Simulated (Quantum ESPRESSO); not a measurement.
# Band extrema and thermoelectric coefficients of KF (Carobbiite), part 2 of 4

How do electrons and holes move in KF (Carobbiite)? Find the band edges, their curvature and the transport coefficients against doping.

Quantum ESPRESSO 7.5; DFT PBEsol, scalar-relativistic, plane waves, PseudoDojo norm-conserving pseudopotentials.

So far, gap on the ground-state mesh (eV): step 2 (a first look on a coarse mesh) 6.06.

## (3) Ground state

The self-consistent density of the unstrained cell, on which its band runs build.

The input, scf.in:

```
 &control
    calculation='scf',
    prefix='x',
    outdir='./tmp',
    pseudo_dir='./pseudo',
    tprnfor=.true.,
    tstress=.true.,
 /
 &system
    ibrav=0,
    nat=2,
    ntyp=2,
    ecutwfc=84.0,
    occupations='fixed',
    nbnd=10,
 /
 &electrons
    conv_thr=1.0d-12,
    mixing_beta=0.7,
    electron_maxstep=100,
 /
ATOMIC_SPECIES
 K      39.0983  K.upf
 F      18.9984  F.upf
CELL_PARAMETERS angstrom
     0.000000000    2.671850000    2.671850000
     2.671850000    0.000000000    2.671850000
     2.671850000    2.671850000    0.000000000
ATOMIC_POSITIONS crystal
 K      0.000000000   0.000000000   0.000000000
 F      0.500000000   0.500000000   0.500000000
K_POINTS automatic
 8 8 8 0 0 0
```

Run with:

```bash
> OMP_NUM_THREADS=1 mpirun -n 8 pw.x -nk 8 -in scf.in > scf.out
```

The program printed:

```text
[banner, memory and clock lines left out]
Program PWSCF v.7.5

     Message from routine setup:
     using ibrav=0 with symmetry is DISCOURAGED, use correct ibrav instead

     G-vector sticks info

     bravais-lattice index     =            0
     lattice parameter (alat)  =       7.1405  a.u.
     unit-cell volume          =     257.4322 (a.u.)^3
     number of atoms/cell      =            2
     number of atomic types    =            2
     number of electrons       =        16.00
     number of Kohn-Sham states=           10
     kinetic-energy cutoff     =      84.0000  Ry
     charge density cutoff     =     336.0000  Ry
     scf convergence threshold =      1.0E-12
     mixing beta               =       0.7000
     number of iterations used =            8  plain     mixing
     Exchange-correlation= PBESOL
                           (   1   4  10   8   0   0   0)

     celldm(1)=   7.140456  celldm(2)=   0.000000  celldm(3)=   0.000000
     celldm(4)=   0.000000  celldm(5)=   0.000000  celldm(6)=   0.000000

     crystal axes: (cart. coord. in units of alat)
               a(1) = (   0.000000   0.707107   0.707107 )
               a(2) = (   0.707107   0.000000   0.707107 )
               a(3) = (   0.707107   0.707107   0.000000 )

     reciprocal axes: (cart. coord. in units 2 pi/alat)
               b(1) = ( -0.707107  0.707107  0.707107 )
               b(2) = (  0.707107 -0.707107  0.707107 )
               b(3) = (  0.707107  0.707107 -0.707107 )

     PseudoPot. # 1 for K  read from file:
     ./pseudo/K.upf
     Pseudo is Norm-conserving + core correction, Zval =  9.0
     Using radial grid of 2250 points,  6 beta functions with:
                l(1) =   0
                l(2) =   0
                l(3) =   1
                l(4) =   1
                l(5) =   2
                l(6) =   2

     PseudoPot. # 2 for F  read from file:
     ./pseudo/F.upf
     Pseudo is Norm-conserving + core correction, Zval =  7.0
     Using radial grid of  832 points,  5 beta functions with:
                l(1) =   0
                l(2) =   0
                l(3) =   1
                l(4) =   1
                l(5) =   2

     atomic species   valence    mass     pseudopotential
     K                 9.00    39.09830     K ( 1.00)
     F                 7.00    18.99840     F ( 1.00)

     48 Sym. Ops., with inversion, found

   Cartesian axes

     site n.     atom                  positions (alat units)
         1        K      tau(   1) = (   0.0000000   0.0000000   0.0000000  )
         2        F      tau(   2) = (   0.7071068   0.7071068   0.7071068  )

     number of k points=    29
                       cart. coord. in units 2pi/alat
        k(    1) = (   0.0000000   0.0000000   0.0000000), wk =   0.0039062
        k(    2) = (   0.0883883   0.0883883  -0.0883883), wk =   0.0312500
        k(    3) = (   0.1767767   0.1767767  -0.1767767), wk =   0.0312500
        k(    4) = (   0.2651650   0.2651650  -0.2651650), wk =   0.0312500
        k(    5) = (  -0.3535534  -0.3535534   0.3535534), wk =   0.0156250
        k(    6) = (   0.1767767   0.0000000   0.0000000), wk =   0.0234375
        k(    7) = (   0.2651650   0.0883883  -0.0883883), wk =   0.0937500
        k(    8) = (   0.3535534   0.1767767  -0.1767767), wk =   0.0937500
        k(    9) = (  -0.2651650  -0.4419417   0.4419417), wk =   0.0937500
        k(   10) = (  -0.1767767  -0.3535534   0.3535534), wk =   0.0937500
        k(   11) = (  -0.0883883  -0.2651650   0.2651650), wk =   0.0937500
        k(   12) = (   0.0000000  -0.1767767   0.1767767), wk =   0.0468750
        k(   13) = (   0.3535534   0.0000000   0.0000000), wk =   0.0234375
        k(   14) = (   0.4419417   0.0883883  -0.0883883), wk =   0.0937500
        k(   15) = (  -0.1767767  -0.5303301   0.5303301), wk =   0.0937500
        k(   16) = (  -0.0883883  -0.4419417   0.4419417), wk =   0.0937500
[...]
k(   22) = (   0.3535534   0.1767767   0.0000000), wk =   0.0937500
        k(   23) = (  -0.2651650  -0.4419417   0.6187184), wk =   0.1875000
        k(   24) = (  -0.1767767  -0.3535534   0.5303301), wk =   0.0937500
        k(   25) = (  -0.1767767  -0.5303301   0.7071068), wk =   0.0937500
        k(   26) = (  -0.0883883  -0.4419417   0.6187184), wk =   0.1875000
        k(   27) = (   0.0000000  -0.3535534   0.5303301), wk =   0.0937500
        k(   28) = (  -0.7071068   0.1767767  -0.0000000), wk =   0.0468750
        k(   29) = (  -0.7071068   0.3535534   0.0000000), wk =   0.0234375

     Dense  grid:    26717 G-vectors     FFT dimensions: (  45,  45,  45)

     Initial potential from superposition of free atoms

     starting charge      15.9810, renormalised to      16.0000
     Starting wfcs are    9 randomized atomic wfcs +    1 random wfcs

     per-process dynamical memory:    23.5 Mb

     Self-consistent Calculation

     iteration #  1     ecut=    84.00 Ry     beta= 0.70
     Davidson diagonalization with overlap
     ethr =  1.00E-02,  avg # of iterations =  5.9

     total energy              =    -109.21817406 Ry
     estimated scf accuracy    <       0.26084999 Ry

     iteration #  2     ecut=    84.00 Ry     beta= 0.70
     Davidson diagonalization with overlap
     ethr =  1.63E-03,  avg # of iterations =  3.1

     total energy              =    -109.26823132 Ry
     estimated scf accuracy    <       0.33171381 Ry

     iteration #  3     ecut=    84.00 Ry     beta= 0.70
     Davidson diagonalization with overlap
     ethr =  1.63E-03,  avg # of iterations =  2.2

     total energy              =    -109.33930858 Ry
     estimated scf accuracy    <       0.00210604 Ry

     iteration #  4     ecut=    84.00 Ry     beta= 0.70
     Davidson diagonalization with overlap
     ethr =  1.32E-05,  avg # of iterations =  6.6

     total energy              =    -109.34011969 Ry
     estimated scf accuracy    <       0.00035457 Ry

     iteration #  5     ecut=    84.00 Ry     beta= 0.70
     Davidson diagonalization with overlap
     ethr =  2.22E-06,  avg # of iterations =  3.0

     total energy              =    -109.34015625 Ry
     estimated scf accuracy    <       0.00001997 Ry

     iteration #  6     ecut=    84.00 Ry     beta= 0.70
     Davidson diagonalization with overlap
     ethr =  1.25E-07,  avg # of iterations =  3.2

     total energy              =    -109.34016558 Ry
     estimated scf accuracy    <       0.00000350 Ry

     iteration #  7     ecut=    84.00 Ry     beta= 0.70
     Davidson diagonalization with overlap
     ethr =  2.19E-08,  avg # of iterations =  2.0

     total energy              =    -109.34016593 Ry
     estimated scf accuracy    <       0.00000034 Ry

     iteration #  8     ecut=    84.00 Ry     beta= 0.70
     Davidson diagonalization with overlap
     ethr =  2.11E-09,  avg # of iterations =  2.3

     total energy              =    -109.34016597 Ry
     estimated scf accuracy    <       0.00000004 Ry

     iteration #  9     ecut=    84.00 Ry     beta= 0.70
     Davidson diagonalization with overlap
     ethr =  2.24E-10,  avg # of iterations =  3.0

     total energy              =    -109.34016598 Ry
     estimated scf accuracy    <          8.1E-10 Ry

     iteration # 10     ecut=    84.00 Ry     beta= 0.70
     Davidson diagonalization with overlap
     ethr =  5.08E-12,  avg # of iterations =  4.3

     total energy              =    -109.34016598 Ry
     estimated scf accuracy    <          1.9E-10 Ry

     iteration # 11     ecut=    84.00 Ry     beta= 0.70
     Davidson diagonalization with overlap
     ethr =  1.18E-12,  avg # of iterations =  2.1

     total energy              =    -109.34016598 Ry
     estimated scf accuracy    <          3.0E-11 Ry

     iteration # 12     ecut=    84.00 Ry     beta= 0.70
     Davidson diagonalization with overlap
     ethr =  1.87E-13,  avg # of iterations =  2.1

     End of self-consistent calculation

          k = 0.0000 0.0000 0.0000 (  3383 PWs)   bands (ev):

   -24.5111 -17.0410  -7.8233  -7.8233  -7.8233   1.4352   1.4352   1.4352
     7.4975  12.0853

          k = 0.0884 0.0884-0.0884 (  3359 PWs)   bands (ev):

   -24.4970 -17.0541  -7.8650  -7.8289  -7.8289   1.2923   1.3815   1.3815
     7.9323  11.8251

          k = 0.1768 0.1768-0.1768 (  3362 PWs)   bands (ev):

   -24.4626 -17.0861  -7.9648  -7.8421  -7.8421   0.9901   1.2547   1.2547
     9.0141  11.4636

          k = 0.2652 0.2652-0.2652 (  3353 PWs)   bands (ev):

   -24.4278 -17.1187  -8.0631  -7.8551  -7.8551   0.7294   1.1316   1.1316
    10.1030  11.5381

          k =-0.3536-0.3536 0.3536 (  3354 PWs)   bands (ev):

   -24.4133 -17.1323  -8.1034  -7.8604  -7.8604   0.6301   1.0817   1.0817
    10.4276  11.9147

          k = 0.1768 0.0000 0.0000 (  3363 PWs)   bands (ev):

   -24.4925 -17.0563  -7.8550  -7.8550  -7.8424   1.1872   1.4168   1.4168
     8.0493  11.5232

          k = 0.2652 0.0884-0.0884 (  3360 PWs)   bands (ev):

   -24.4655 -17.0768  -7.9414  -7.8830  -7.8589   0.9926   1.3245   1.3540
     8.8708  11.1305

          k = 0.3536 0.1768-0.1768 (  3345 PWs)   bands (ev):

   -24.4313 -17.1039  -8.0515  -7.8964  -7.8900   0.8334   1.1725   1.2331
     9.9898  11.0976

          k =-0.2652-0.4419 0.4419 (  3345 PWs)   bands (ev):

   -24.4102 -17.1216  -8.1159  -7.9224  -7.8875   0.7363   1.1092   1.1263
    10.5232  11.6186

          k =-0.1768-0.3536 0.3536 (  3343 PWs)   bands (ev):

   -24.4148 -17.1192  -8.0980  -7.9371  -7.8615   0.7349   1.0929   1.1764
    10.4420  11.5361

          k =-0.0884-0.2652 0.2652 (  3360 PWs)   bands (ev):

   -24.4423 -17.0983  -8.0078  -7.9258  -7.8335   0.8622   1.1513   1.3053
     9.6378  11.2493

          k = 0.0000-0.1768 0.1768 (  3343 PWs)   bands (ev):

   -24.4764 -17.0714  -7.9021  -7.8901  -7.8199   1.0884   1.2703   1.3944
     8.5575  11.4673

          k = 0.3536 0.0000 0.0000 (  3359 PWs)   bands (ev):

   -24.4492 -17.0758  -7.9847  -7.9317  -7.9317   0.9406   1.3879   1.3879
     9.3081  10.5442

          k = 0.4419 0.0884-0.0884 (  3358 PWs)   bands (ev):

   -24.4232 -17.0837  -8.1133  -7.9725  -7.9600   0.9543   1.3046   1.3363
    10.1949  10.3443

          k =-0.1768-0.5303 0.5303 (  3339 PWs)   bands (ev):

   -24.4027 -17.0957  -8.1942  -8.0163  -7.9518   0.9815   1.1824   1.2326
    10.4581  11.2701

          k =-0.0884-0.4419 0.4419 (  3333 PWs)   bands (ev):

   -24.3998 -17.1049  -8.1778  -8.0412  -7.9117   0.8776   1.1377   1.2314
    10.7228  11.5248

          k = 0.0000-0.3536 0.3536 (  3362 PWs)   bands (ev):

[...]
k = 0.5303-0.0000 0.0000 (  3354 PWs)   bands (ev):

[...]
k =-0.0884-0.6187 0.6187 (  3339 PWs)   bands (ev):

[...]
k = 0.0000-0.5303 0.5303 (  3322 PWs)   bands (ev):

[...]
k =-0.7071 0.0000 0.0000 (  3306 PWs)   bands (ev):

[...]
k = 0.3536 0.1768 0.0000 (  3363 PWs)   bands (ev):

   -24.4390 -17.0900  -8.0059  -7.9746  -7.8742   0.8963   1.2184   1.3575
     9.7038  10.8232

          k =-0.2652-0.4419 0.6187 (  3348 PWs)   bands (ev):

   -24.4123 -17.1031  -8.1065  -8.0288  -7.8896   0.8645   1.1322   1.2750
    10.5657  11.0058

          k =-0.1768-0.3536 0.5303 (  3358 PWs)   bands (ev):

   -24.4012 -17.1085  -8.1519  -8.0458  -7.8975   0.8581   1.1529   1.1775
    10.7560  11.4341

          k =-0.1768-0.5303 0.7071 (  3352 PWs)   bands (ev):

   -24.4041 -17.0828  -8.2190  -8.0589  -7.9503   1.0449   1.2226   1.3418
    10.2200  11.0367

          k =-0.0884-0.4419 0.6187 (  3342 PWs)   bands (ev):

   -24.3930 -17.0879  -8.2488  -8.1208  -7.9288   1.0332   1.2176   1.2688
    10.5669  11.5566

          k = 0.0000-0.3536 0.5303 (  3334 PWs)   bands (ev):

   -24.3964 -17.0963  -8.1793  -8.1312  -7.9050   0.9403   1.1670   1.2777
    10.9528  11.1729

          k =-0.7071 0.1768-0.0000 (  3342 PWs)   bands (ev):

   -24.3905 -17.0719  -8.3464  -8.0937  -7.9767   1.2001   1.2347   1.3409
     9.9970  12.1029

          k =-0.7071 0.3536 0.0000 (  3316 PWs)   bands (ev):

   -24.3890 -17.0845  -8.2213  -8.2213  -7.9120   1.0246   1.2728   1.2728
    11.0898  11.0898

     highest occupied, lowest unoccupied level (ev):     1.4352    7.4975

!    total energy              =    -109.34016598 Ry
     estimated scf accuracy    <          5.0E-13 Ry

     The total energy is the sum of the following terms:
     one-electron contribution =     -41.26671815 Ry
     hartree contribution      =      28.16564221 Ry
     xc contribution           =     -23.61787701 Ry
     ewald contribution        =     -72.62121304 Ry

     convergence has been achieved in  12 iterations

     Forces acting on atoms (cartesian axes, Ry/au):

     atom    1 type  1   force =     0.00000000    0.00000000    0.00000000
     atom    2 type  2   force =     0.00000000   -0.00000000   -0.00000000

     Total force =     0.000000     Total SCF correction =     0.000000

     Computing stress (Cartesian axis) and pressure

          total   stress  (Ry/bohr**3)                   (kbar)     P=       -7.43
  -0.00005052   0.00000000   0.00000000           -7.43        0.00        0.00
   0.00000000  -0.00005052   0.00000000            0.00       -7.43        0.00
   0.00000000   0.00000000  -0.00005052            0.00        0.00       -7.43

     XML data file, charge density, pseudopotentials, collected wavefunctions
```

Wall time 5.8 s (8 MPI ranks of Intel Xeon Platinum 8259CL at 2.50GHz (Skylake/Cascade Lake), shared host); peak memory 0.08 GiB; 44 s of CPU time.

Numbers from this step:

| Quantity | Value |
| --- | --- |
| pressure | -0.743 GPa |

At this level the gap is 6.06 eV on the k-mesh of the self-consistent run, which can miss the band edges.

(Continued in part 3 of 4.)

[Launcher and loader lines and one remark on files are left out of these logs.]

[Logs are printed without paths, hosts, clocks, repeated set-up lines and the standing remarks that a program may print on its own settings, such as how far it seeks lower states.]

[Hosts, paths, dates, database ids (printed as entryN), source tags and the programs' standing remarks are cut or masked in the printed files.]
